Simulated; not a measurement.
## The substitutional impurity Br_C in SiC (F-43m) at charge +2

Aim: the structure, spin and electronic states of Br_C in SiC (F-43m) with charge +2. The model is a cell of 54 host atoms with 1 C taken out and 1 Br put in.

Calculated with an electronic-structure code; plane-wave PAW DFT, r2SCAN; relaxation and single points of a defect supercell at fixed charge in a uniform background.

## (1) Starting point

The cell holds 54 atoms: 27 Si, 26 C and 1 Br. Cell: a = 9.242 Å, b = 9.242 Å, c = 9.242 Å, α = 60.0°, β = 60.0°, γ = 60.0°. It derives from SiC (space group F-43m). Nearest the centre at fractional (0.417, 0.417, 0.417): Br28 at 0.00 Å, Si29 at 1.89 Å, Si33 at 1.89 Å, Si45 at 1.89 Å, Si27 at 1.89 Å, C46 at 3.08 Å, C34 at 3.08 Å, C16 at 3.08 Å. The cell carries charge +2.

Structure file:

```xyz
54
Lattice="0.0000 6.5349 6.5349 6.5349 0.0000 6.5349 6.5349 6.5349 0.0000" Properties=species:S:1:pos:R:3 pbc="T T T"
Si    0.0000    0.0000    0.0000
C     1.0891    1.0891    1.0891
Si    2.1783    2.1783    0.0000
C     3.2674    3.2674    1.0891
Si    4.3566    4.3566    0.0000
C     5.4457    5.4457    1.0891
Si    2.1783    0.0000    2.1783
C     3.2674    1.0891    3.2674
Si    4.3566    2.1783    2.1783
C     5.4457    3.2674    3.2674
Si    6.5349    4.3566    2.1783
C     7.6240    5.4457    3.2674
Si    4.3566    0.0000    4.3566
C     5.4457    1.0891    5.4457
Si    6.5349    2.1783    4.3566
C     7.6240    3.2674    5.4457
Si    8.7132    4.3566    4.3566
C     9.8023    5.4457    5.4457
Si    0.0000    2.1783    2.1783
C     1.0891    3.2674    3.2674
Si    2.1783    4.3566    2.1783
C     3.2674    5.4457    3.2674
Si    4.3566    6.5349    2.1783
C     5.4457    7.6240    3.2674
Si    2.1783    2.1783    4.3566
C     3.2674    3.2674    5.4457
Si    4.3566    4.3566    4.3566
Br    5.4457    5.4457    5.4457
Si    6.5349    6.5349    4.3566
C     7.6240    7.6240    5.4457
Si    4.3566    2.1783    6.5349
C     5.4457    3.2674    7.6240
Si    6.5349    4.3566    6.5349
C     7.6240    5.4457    7.6240
Si    8.7132    6.5349    6.5349
C     9.8023    7.6240    7.6240
Si    0.0000    4.3566    4.3566
C     1.0891    5.4457    5.4457
Si    2.1783    6.5349    4.3566
C     3.2674    7.6240    5.4457
Si    4.3566    8.7132    4.3566
C     5.4457    9.8023    5.4457
Si    2.1783    4.3566    6.5349
C     3.2674    5.4457    7.6240
Si    4.3566    6.5349    6.5349
C     5.4457    7.6240    7.6240
Si    6.5349    8.7132    6.5349
C     7.6240    9.8023    7.6240
Si    4.3566    4.3566    8.7132
C     5.4457    5.4457    9.8023
Si    6.5349    6.5349    8.7132
C     7.6240    7.6240    9.8023
Si    8.7132    8.7132    8.7132
C     9.8023    9.8023    9.8023
```

Screening for the image-charge correction: ε∞ = 7.06, ε0 = 10.43, computed on the host (DFPT, PBEsol, on the r2SCAN cell), and a cell off the functional's own equilibrium shifts the ionic part.

The cell's shortest repeat is 9.2 Å.

Spin is on, and the cell's moment is fixed at 1 μB.

## (2) Relaxing the atoms, r2SCAN

Each atom starts 0.05 Å or so off its site in a random direction: a symmetric start keeps its symmetry, and would miss off-centre moves and Jahn–Teller distortions. Forces are taken on a 2×2×2 shifted mesh. The cell holds 2 electrons fewer than the neutral one, with a uniform background that keeps it neutral on the whole. The electron count is odd, so at least one spin is unpaired; this run locks the moment at 1 μB.

qp2_M1.relax/input.yaml reads:

```yaml
crystal:
  lattice:
    - [0.0, 2.17829624, 2.17829624]
    - [2.17829624, 0.0, 2.17829624]
    - [2.17829624, 2.17829624, 0.0]
  atoms:
    - { symbol: Si, position: [0.0, 0.0, 0.0] }
    - { symbol: C, position: [0.25, 0.25, 0.25] }
  supercell: [3, 3, 3]
  defects: [{ substitution: { at: 27, symbol: Br } }]
total_charge: 2
basis:
  ecutwfc: 500
  xc_grid: 2
hamiltonian:
  xc: r2scan
  pseudopotentials: { kind: paw, paw: { folder: soft_1 } }
kpoints:
  mp_grid: { grid: [2, 2, 2], shift: [0.5, 0.5, 0.5] }
magnetization:
  spin_polarized: true
  initial_magnetization: 1
  spin_locking: { lock_magnetization: hard }
scf:
  occupations: { method: fixed }
  max_iter: 60
output:
  forces: true
  charged_corrections: { epsilon: 7.06, static_epsilon: 10.43 }
relax:
  f_tol: 0.02
  max_steps: 80
  random_displacement: { amplitude: 0.05, seed: 7295 }
checkpoint:
  write: "../qp2_M1.relax.run"
  compress: false
  write_wavefunctions: true
  write_every: 100000
```

On the command line:

```sh
> dft run input.yaml --threads 4 --pin off --max-ram 7536MiB --backend cpu --events-out ev --progress --plain --runs-dir out
```

Numbers of over 12 decimals in the logs are rounded to 6 here.

Log:

```text
[... repeated set-up lines and file paths are left out, and long positions are rounded to six places ...]
Warning: This run holds its total moment fixed (magnetization.spin_locking.lock_magnetization: hard) and mixes its density by anderson or broyden (scf.mixing.algorithm, typed or taken by auto). [...]
Engine: dft, x86_64-unknown-linux-gnu
Pseudopotentials: kind: paw
Pseudopotential: Si, paw, valence charge 4, recommended cutoff 500 eV (meta_gga), soft_1/Si.paw
Pseudopotential: C, paw, valence charge 4, recommended cutoff 500 eV (meta_gga), soft_1/C.paw
Pseudopotential: Br, paw, valence charge 7, recommended cutoff 500 eV (meta_gga), soft_1/Br.paw
Functional definition: r2SCAN
  parameter k0 = 0.174
  parameter k1 = 0.065
  parameter a1 = 4.9479
  exchange = r2scan_x(k0 = k0, k1 = k1, a1 = a1)
  correlation = r2scan_c
Crystal: 54 atoms, lattice volume = 558.142 Å³
Basis set: ecut = 500 eV, 14163 PW (Γ), exchange–correlation on 144×144×144 points (8 copies of the dense FFT grid, shifted against one another)
Bands: 163, of which v1, the nominal top of the filled ones, is band 109 counted from 1 (108 counted from 0)
Symmetry: 1 space group operations
k-points: 4 of 8 (time reversal used)
Non-local potential: Si, projectors of the file, l = 0: 2, l = 1: 2, l = 2: 1
Non-local potential: C, projectors of the file, l = 0: 2, l = 1: 2, l = 2: 1
Non-local potential: Br, projectors of the file, l = 0: 2, l = 1: 2, l = 2: 2
PAW form: soft (Blöchl's): semilocal exchange-correlation on the pseudo side does not see the compensation charge
PAW frozen core: Si, regenerated for the run's functional (the file was generated under x = pbe(κ = 0.804, μ = 0.219515), c = pbe(β = 0.066725))
PAW frozen core: C, regenerated for the run's functional (the file was generated under x = pbe(κ = 0.804, μ = 0.219515), c = pbe(β = 0.066725))
PAW frozen core: Br, regenerated for the run's functional (the file was generated under x = pbe(κ = 0.804, μ = 0.219515), c = pbe(β = 0.066725))
PAW one-centre angular grid: Si, 302 points (default); XC on 160 Gauss nodes
PAW one-centre angular grid: C, 302 points (default); XC on 219 of its mesh's 2255 points in the sphere
PAW one-centre angular grid: Br, 302 points (default); XC on 160 Gauss nodes
Initial density: superposition of atomic densities (chi_scale 0.1, normalization cell, long waves kept (reshape's long-wave potential 0.18 eV rms))
Starting moments: Σ|m| = 1 μB on 54 of 54 sites
Initial wavefunctions: pseudopotential atomic-orbital guess
Functional: x = r2scan, c = r2scan; τ floored in thin density (d = 2e-4 eV/Å³)
SCF iter   1: F=—  HF=-26659.629858 eV  |F-HF|=—  |Δ(HF+E_count)|=         —  Δρ=7.67e-2 (↑7.54e-2 ↓7.67e-2)  dr2=1.92e2  dr2_τ=3.89e0  dr2_m=4.44e-3  M=1.000 μB ∫|m|=1.000 μB  β_m=1.20  ethr=3.10e-3  ⟨swp⟩=5.0  Hψ=4538  notcnv=0  defer=416
preconditioner: auto → Resta (q_TF=auto, 2.331 Å⁻¹)  ε∞=3.8  [insulator: Δε(μ)=0.047 eV  Ē_g=13.816 eV  n_scr=112 (ndim 8)  ℏωp=23.2 eV  f_vac=0.000  ε∞_Penn≈3.8]
spin=Collinear: Resta preconditioning applied to the charge; magnetization (m = ρ↑ − ρ↓) channel mixes plain (no charge-response kernel on spin).
SCF iter   2: F=—  HF=-26621.799985 eV  |F-HF|=—  |Δ(HF+E_count)|=    3.78e1  Δρ=4.40e-2 (↑4.38e-2 ↓4.40e-2)  dr2=6.38e1  dr2_τ=2.30e-1  dr2_m=2.98e-3  M=1.000 μB ∫|m|=1.022 μB  β_m=1.20  ethr=3.10e-3  ⟨swp⟩=4.0  Hψ=2414  notcnv=0  defer=419  κ⁻¹=1.0e0(r=1)
SCF iter   3: F=—  HF=-26608.924159 eV  |F-HF|=—  |Δ(HF+E_count)|=    1.29e1  Δρ=1.62e-2 (↑1.62e-2 ↓1.61e-2)  dr2=3.84e0  dr2_τ=2.53e-2  dr2_m=2.36e-3  M=1.000 μB ∫|m|=1.085 μB  β_m=1.20  ethr=3.10e-3  ⟨swp⟩=4.8  Hψ=2959  notcnv=0  defer=413  κ⁻¹=5.4e-2(r=2)
SCF iter   4: F=—  HF=-26609.279160 eV  |F-HF|=—  |Δ(HF+E_count)|=   3.55e-1  Δρ=1.15e-2 (↑1.15e-2 ↓1.15e-2)  dr2=1.83e0  dr2_τ=9.43e-3  dr2_m=8.20e-5  M=1.000 μB ∫|m|=1.074 μB  β_m=1.20  ethr=1.77e-3  ⟨swp⟩=2.5  Hψ=1390  notcnv=0  defer=419  κ⁻¹=3.1e-3(r=3)
SCF iter   5: F=—  HF=-26609.533072 eV  |F-HF|=—  |Δ(HF+E_count)|=   2.54e-1  Δρ=1.52e-3 (↑1.41e-3 ↓1.52e-3)  dr2=6.86e-2  dr2_τ=4.58e-4  dr2_m=4.48e-4  M=1.000 μB ∫|m|=1.072 μB  β_m=1.20  ethr=8.41e-4  ⟨swp⟩=3.1  Hψ=1622  notcnv=0  defer=419  κ⁻¹=1.2e-4(r=4)
SCF iter   6: F=—  HF=-26609.535275 eV  |F-HF|=—  |Δ(HF+E_count)|=   2.20e-3  Δρ=9.79e-4 (↑9.79e-4 ↓9.72e-4)  dr2=1.61e-2  dr2_τ=1.18e-4  dr2_m=1.14e-5  M=1.000 μB ∫|m|=1.071 μB  β_m=1.20  ethr=3.16e-5  ⟨swp⟩=3.8  Hψ=1726  notcnv=0  defer=420  κ⁻¹=8.6e-5(r=5)
SCF iter   7: F=—  HF=-26609.536578 eV  |F-HF|=—  |Δ(HF+E_count)|=   1.30e-3  Δρ=4.18e-4 (↑4.18e-4 ↓4.08e-4)  dr2=2.37e-3  dr2_τ=2.31e-5  dr2_m=1.26e-5  M=1.000 μB ∫|m|=1.069 μB  β_m=1.20  ethr=7.42e-6  ⟨swp⟩=2.2  Hψ=1580  notcnv=0  defer=420  κ⁻¹=9.7e-6(r=6)
SCF iter   8: F=—  HF=-26609.537160 eV  |F-HF|=—  |Δ(HF+E_count)|=   5.83e-4  Δρ=1.97e-4 (↑1.95e-4 ↓1.97e-4)  dr2=7.08e-4  dr2_τ=3.87e-6  dr2_m=2.50e-6  M=1.000 μB ∫|m|=1.070 μB  β_m=1.20  ethr=1.09e-6  ⟨swp⟩=2.2  Hψ=2185  notcnv=0  defer=420  κ⁻¹=2.0e-6(r=7)
SCF iter   9: F=—  HF=-26609.537325 eV  |F-HF|=—  |Δ(HF+E_count)|=   1.65e-4  Δρ=5.59e-5 (↑5.20e-5 ↓5.59e-5)  dr2=4.37e-5  dr2_τ=2.70e-7  dr2_m=8.83e-7  M=1.000 μB ∫|m|=1.069 μB  β_m=1.20  ethr=3.26e-7  ⟨swp⟩=2.6  Hψ=1866  notcnv=0  defer=420  κ⁻¹=3.6e-7(r=8)
SCF iter  10: F=—  HF=-26609.537345 eV  |F-HF|=—  |Δ(HF+E_count)|=   2.00e-5  Δρ=2.53e-5 (↑2.53e-5 ↓2.41e-5)  dr2=1.22e-5  dr2_τ=5.95e-8  dr2_m=6.96e-8  M=1.000 μB ∫|m|=1.069 μB  β_m=1.20  ethr=4.61e-9  ⟨swp⟩=4.5  Hψ=4021  notcnv=0  κ⁻¹=1.1e-7(r=8)
SCF iter  11: F=—  HF=-26609.537345 eV  |F-HF|=—  |Δ(HF+E_count)|=   4.72e-7  Δρ=1.03e-5 (↑9.43e-6 ↓1.03e-5)  dr2=1.72e-6  dr2_τ=1.12e-8  dr2_m=6.51e-8  M=1.000 μB ∫|m|=1.069 μB  β_m=1.20  ethr=4.61e-9  ⟨swp⟩=4.1  Hψ=3408  notcnv=0  κ⁻¹=7.1e-7(r=8)
SCF iter  12: F=-26609.537345 eV  HF=-26609.537345 eV  |F-HF|=7.83e-8  |Δ(HF+E_count)|=   5.14e-7  Δρ=4.55e-6 (↑4.55e-6 ↓4.48e-6)  dr2=3.99e-7  dr2_τ=3.04e-9  dr2_m=3.52e-9  M=1.000 μB ∫|m|=1.069 μB  ethr=7.95e-10  ⟨swp⟩=3.5  Hψ=3042  notcnv=0
SCF 1 converged in 12 iterations: F = -26609.537345 eV  dr2 = 3.99e-7
  greatest PAW one-centre occupation: 0.952 electrons in one spin orbital (limit 2), on the Br atom at site 27 (counted from 0), in its partial waves of l = 0
relax step   1: F+E_penalty+E_count = -26609.53734543 eV  Δ(F+E_penalty+E_count) = +0.000e0 eV  max|allowed force component| = 1.140e1 eV/Å  Δτ_max = 0.0000 Å  (12 SCF iters, dr2 threshold 1.00e-5 eV, accepted)
[... the SCF cycles and remarks between the steps are left out from here to the last step ...]
[...]
SCF iter   1: F=—  HF=-26623.137955 eV  |F-HF|=—  |Δ(HF+E_count)|=         —  Δρ=1.20e-4 (↑1.20e-4 ↓1.20e-4)  dr2=4.79e-4  dr2_τ=8.30e-5  dr2_m=2.34e-6  M=1.000 μB ∫|m|=1.099 μB  β_m=1.20  ethr=2.42e-6  ⟨swp⟩=5.0  Hψ=2610  notcnv=0  defer=419
SCF iter   2: F=—  HF=-26623.137963 eV  |F-HF|=—  |Δ(HF+E_count)|=   8.53e-6  Δρ=8.71e-5 (↑8.71e-5 ↓8.43e-5)  dr2=2.17e-4  dr2_τ=1.61e-7  dr2_m=3.23e-7  M=1.000 μB ∫|m|=1.099 μB  β_m=1.20  ethr=2.21e-7  ⟨swp⟩=2.2  Hψ=2016  notcnv=0  defer=419  κ⁻¹=1.0e0(r=1)
SCF iter   3: F=—  HF=-26623.137922 eV  |F-HF|=—  |Δ(HF+E_count)|=   4.18e-5  Δρ=4.25e-5 (↑4.23e-5 ↓4.25e-5)  dr2=4.42e-5  dr2_τ=6.17e-8  dr2_m=7.96e-9  M=1.000 μB ∫|m|=1.099 μB  β_m=1.20  ethr=9.98e-8  ⟨swp⟩=2.1  Hψ=1630  notcnv=0  defer=403  κ⁻¹=1.9e-1(r=2)
SCF iter   4: F=—  HF=-26623.137686 eV  |F-HF|=—  |Δ(HF+E_count)|=   2.36e-4  Δρ=1.79e-5 (↑1.62e-5 ↓1.79e-5)  dr2=6.74e-6  dr2_τ=1.50e-8  dr2_m=2.62e-8  M=1.000 μB ∫|m|=1.100 μB  β_m=1.20  ethr=2.04e-8  ⟨swp⟩=2.0  Hψ=1571  notcnv=0  defer=387  κ⁻¹=9.6e-3(r=3)
SCF iter   5: F=—  HF=-26623.137687 eV  |F-HF|=—  |Δ(HF+E_count)|=   1.01e-6  Δρ=6.08e-6 (↑6.08e-6 ↓5.88e-6)  dr2=5.74e-7  dr2_τ=2.40e-9  dr2_m=3.52e-9  M=1.000 μB ∫|m|=1.099 μB  β_m=1.20  ethr=3.10e-9  ⟨swp⟩=2.0  Hψ=1736  notcnv=0  defer=388  κ⁻¹=4.4e-4(r=4)
SCF iter   6: F=—  HF=-26623.137687 eV  |F-HF|=—  |Δ(HF+E_count)|=   2.12e-7  Δρ=2.89e-6 (↑2.88e-6 ↓2.89e-6)  dr2=1.25e-7  dr2_τ=5.80e-10  dr2_m=1.60e-9  M=1.000 μB ∫|m|=1.099 μB  β_m=1.20  ethr=2.65e-10  ⟨swp⟩=2.2  Hψ=1743  notcnv=0  defer=388  κ⁻¹=2.1e-4(r=5)
SCF iter   7: F=-26623.137687 eV  HF=-26623.137687 eV  |F-HF|=3.11e-9  |Δ(HF+E_count)|=   7.28e-8  Δρ=1.11e-6 (↑1.11e-6 ↓1.07e-6)  dr2=2.44e-8  dr2_τ=8.43e-11  dr2_m=2.13e-10  M=1.000 μB ∫|m|=1.099 μB  ethr=4.61e-11  ⟨swp⟩=4.1  Hψ=3522  notcnv=0
SCF 10 converged in 7 iterations: F = -26623.137687 eV  dr2 = 2.44e-8
relax step  10: F+E_penalty+E_count = -26623.13768685 eV  Δ(F+E_penalty+E_count) = -1.569e-4 eV  max|allowed force component| = 3.997e-3 eV/Å  Δτ_max = 0.0015 Å  (7 SCF iters, accepted)
NSCF: frozen V_eff on 4 k-points
the band table was solved once a step of the walk had ended and its energy, with any forces and stress, was formed, with the checks that follow a solve (7668 applications of the Hamiltonian). They found nothing against the state; [...]
iter 1 solved again at ethr=1.12e-11 eV; its pass at ethr=3.10e-3 eV (dr2=2.44e-8 eV) is discarded
SCF iter   1: F=—  HF=-26623.137687 eV  |F-HF|=—  |Δ(HF+E_count)|=         —  Δρ=1.11e-6 (↑1.11e-6 ↓1.07e-6)  dr2=2.44e-8  dr2_τ=8.41e-11  dr2_m=2.12e-10  M=1.000 μB ∫|m|=1.099 μB  β_m=1.20  ethr=1.12e-11  ⟨swp⟩=1.0  Hψ=3640  notcnv=0
SCF iter   2: F=-26623.137687 eV  HF=-26623.137687 eV  |F-HF|=3.57e-9  |Δ(HF+E_count)|=   3.83e-9  Δρ=8.22e-7 (↑8.22e-7 ↓8.05e-7)  dr2=1.35e-8  dr2_τ=4.36e-11  dr2_m=1.71e-11  M=1.000 μB ∫|m|=1.099 μB  ethr=1.12e-11  ⟨swp⟩=3.0  Hψ=2520  notcnv=0
SCF 11 converged in 2 iterations: F = -26623.137687 eV  dr2 = 1.35e-8
NSCF: frozen V_eff on 4 k-points
the band table was solved once a step of the walk had ended and its energy, with any forces and stress, was formed, with the checks that follow a solve (4892 applications of the Hamiltonian). They found nothing against the state; [...]
SCF converged after 2 iterations
Stability not checked: this state was not tested for a lower state beside it, because the mixer in use, unlike msr1, does not test its closes by its own steps (another_mixer; see scf.mixing.algorithm and scf.lower_state_search)
Magnetization: 1.0000 μB (109.0000 up, 108.0000 down)
Absolute magnetization: 1.1028 μB (∫|ρ↑−ρ↓|, with the PAW one-centre terms)
Spin contamination: 0.0037 ħ² per cell (⟨S²⟩ above its minimum at these occupations)
Per-site moments (μB) at R_I (Å): [(0.00217525, 0.776557), (0.00716849, 0.777586), (0.0048219, 0.774843), [... 51 left out ...]
Free energy (F): -26623.137687 eV
Harris-Foulkes:  -26623.137687 eV  (|F-HF|=3.57e-9)
Internal energy: -26623.137687 eV  (E = F + TS)
E sigma→0 (E₀):  -26623.137687 eV
Fermi energy:    11.463705 (↑ 11.463705, ↓ 9.502194) eV
--- Per-component energies (eV) ---
  E_band       = 721.467655
  E_kinetic    = 3648.631452
  E_local      = -2555.796186  (includes V_loc(G=0)·N_el)
  E_nonlocal   = 1215.532429
  E_hartree    = 866.369303
  E_xc         = -2863.886768
  E_vxc        = -3219.331099  (∫ρ·V_xc dr)
  E_paw        = -18972.597029  (= ΣΔE_a)
  E_vpaw       = -249.692899  (= ΣTr[D̂ρ^β])
  E_aug_tail   = 0.000389  (compensation charges beyond the density's cutoff)
  E_vtau       = 149.384925  (kinetic-family band-sum trace: ∫τ·v_τ [+ j·A + Jᵃ·Aᵃ] dr)
  E_ewald      = -7958.525270
  E_core_change = -2.866008  (= ΣΔE_core)
  E_smearing   = -0.000000  (= −TS)
  E_closure    = -0.000000  (closes the sum)
  E_deformation_potential = 36.708997  (in the stress; not in F)
  Σ components = -26623.137687   (vs F -26623.137687, Δ=0.00e0)
--- Forces (eV/Å), atoms counted from 1 ---
  atom   1  Si    -0.00043779     0.00005581     0.00009262
  atom   2  C      0.00055008     0.00008915     0.00016849
  [... 9 atoms left out ...]
  atom  12  C      0.00098980    -0.00076695     0.00079516
  [... 3 atoms left out ...]
  atom  16  C      0.00125675     0.00052234    -0.00114871
  [... 10 atoms left out ...]
  atom  27  Si     0.00156373     0.00360640     0.00403533
  atom  28  Br    -0.00230388    -0.00067305    -0.00075089
  atom  29  Si    -0.00109291     0.00172986    -0.00326360
  atom  30  C      0.00109735     0.00010332     0.00197846
  [... 2 atoms left out ...]
  atom  33  Si    -0.00095293    -0.00323361     0.00210387
  atom  34  C      0.00143530     0.00190827     0.00016097
  [... 10 atoms left out ...]
  atom  45  Si    -0.00135586    -0.00194220    -0.00197451
  atom  46  C      0.00108261     0.00134113     0.00137906
  [... 8 atoms left out ...]
  max |Σ_I F_I| component: 1.68e-3 eV/Å
--- Charged-cell corrections in eV (Makov–Payne, q = +2.000 e, ε = 10.430) ---
  F (periodic)     = -26623.137687  (uncorrected; the corrections below are reported, never added to it)
  E_corr1          = +0.968625  (monopole, q²α_M/2εL)
  F Makov-Payne    = -26622.169062  (F + E_corr1; no measured alignment; for a localised charge, not one spread in a band: unchecked)
  no potential alignment in this run, which stands beside a crystal: run the host's input off dft write-host-input, and read the two finished runs by dft place-levels (neither reads a slab, a wire or a sheet, whose cell leaves a vacuum)
--- Band table (eV; the first three rows and the last of 8) ---
  k-point 0 ↑: bands = ["-9.4350", "-6.3246", "-5.3722", "-4.8847", [... 155 left out ...] "18.0945", "18.4458", "18.6120", "18.6120"]
  k-point 1 ↑: bands = ["-9.4314", "-6.0770", "-5.6763", "-5.2908", [... 155 left out ...] "18.2628", "18.3029", "18.3728", "18.4662"]
  [... further k-points left out ...]
--- Relaxed structure (10 steps of the walk, 8 accepted, 0 SCFs on fresh bases) ---
  F+E_penalty+E_count = -26623.13768685 eV   max|allowed force component| = 3.997e-3 eV/Å
  atoms:
    - { symbol: Si, position: [-0.000384, -0.000830, -0.000451] }
    - { symbol: C, position: [0.083072, 0.082613, 0.082993] }
    [... 9 atoms left out ...]
    - { symbol: C, position: [0.079584, 0.417265, 0.751409] }
    [... 3 atoms left out ...]
    - { symbol: C, position: [0.079588, 0.751028, 0.417644] }
    [... 10 atoms left out ...]
    - { symbol: Si, position: [0.313967, 0.313527, 0.313912] }
    - { symbol: Br, position: [0.416489, 0.415993, 0.416387] }
    - { symbol: Si, position: [0.314292, 0.313859, 0.723295] }
    - { symbol: C, position: [0.417805, 0.417349, 0.751330] }
    [... 2 atoms left out ...]
    - { symbol: Si, position: [0.314297, 0.722893, 0.314248] }
    - { symbol: C, position: [0.417804, 0.750945, 0.417729] }
    [... 10 atoms left out ...]
    - { symbol: Si, position: [0.723463, 0.313817, 0.314198] }
    - { symbol: C, position: [0.751389, 0.417359, 0.417741] }
    [... 8 atoms left out ...]
```

It took 5.1 min on 4 threads of Intel Xeon Platinum 8375C at 2.90GHz (Ice Lake), shared host; peak memory 3.3 GiB; 20 min of CPU time.

The steps of the relaxation:

```
step  energy less that of the first step (eV)  largest force component (eV/Å)
   1                                   0.0000                         11.3978
   2                                  -9.3123                          5.2805
   3                                 -13.3882                          1.0263
   4                                 -13.5911                          0.2200
   5                                 -13.5989                          0.1203
   6                                 -13.6002                          0.0369
   7                                 -13.6000                          0.0332
   8                                 -13.6002                          0.0365
   9                                 -13.6000                          0.0315
  10                                 -13.6003                          0.0040
```

Relaxation steps 7, 9 were tried and not accepted.

The atoms that moved most (Å, from the sites as typed, ahead of the random displacement, the mean shift of all atoms taken out):

```csv
atom,dx,dy,dz,length
Si27,-0.252,-0.252,-0.252,0.436
Si45,-0.248,0.248,0.248,0.429
Si29,0.247,0.247,-0.248,0.428
Si33,0.247,-0.248,0.247,0.428
C22,-0.018,0.016,-0.018,0.030
C10,0.016,-0.018,-0.018,0.030
C26,-0.018,-0.018,0.016,0.030
C46,0.016,0.018,0.018,0.030
```

The largest force component ends at 0.0040 eV/Å, within the tolerance of 0.02 eV/Å. The energy fell by 13.60 eV, counted from the randomly displaced start.

Neighbours of Br28 at the end:

```csv
atom,distance (Å)
Si33,2.316
Si29,2.316
Si45,2.316
Si27,2.320
C22,3.104
C26,3.104
C10,3.104
C40,3.105
C44,3.105
C24,3.105
C32,3.105
C12,3.105
C16,3.105
C46,3.108
C30,3.108
C34,3.108
```

[end of part 1 of 2]

[Logs are printed without paths, hosts, clocks, repeated set-up lines and the standing remarks that a program may print on its own settings, such as how far it seeks lower states.]

[Hosts, paths, dates, database ids (printed as entryN), source tags and the programs' standing remarks are cut or masked in the printed files.]

[A defect's name tells the site on which it was built; relaxed atoms can leave that site.]

[For some hosts the program warned that the k-mesh of the response run may be too coarse for force constants and the static dielectric constant; such warnings are not shown here.]
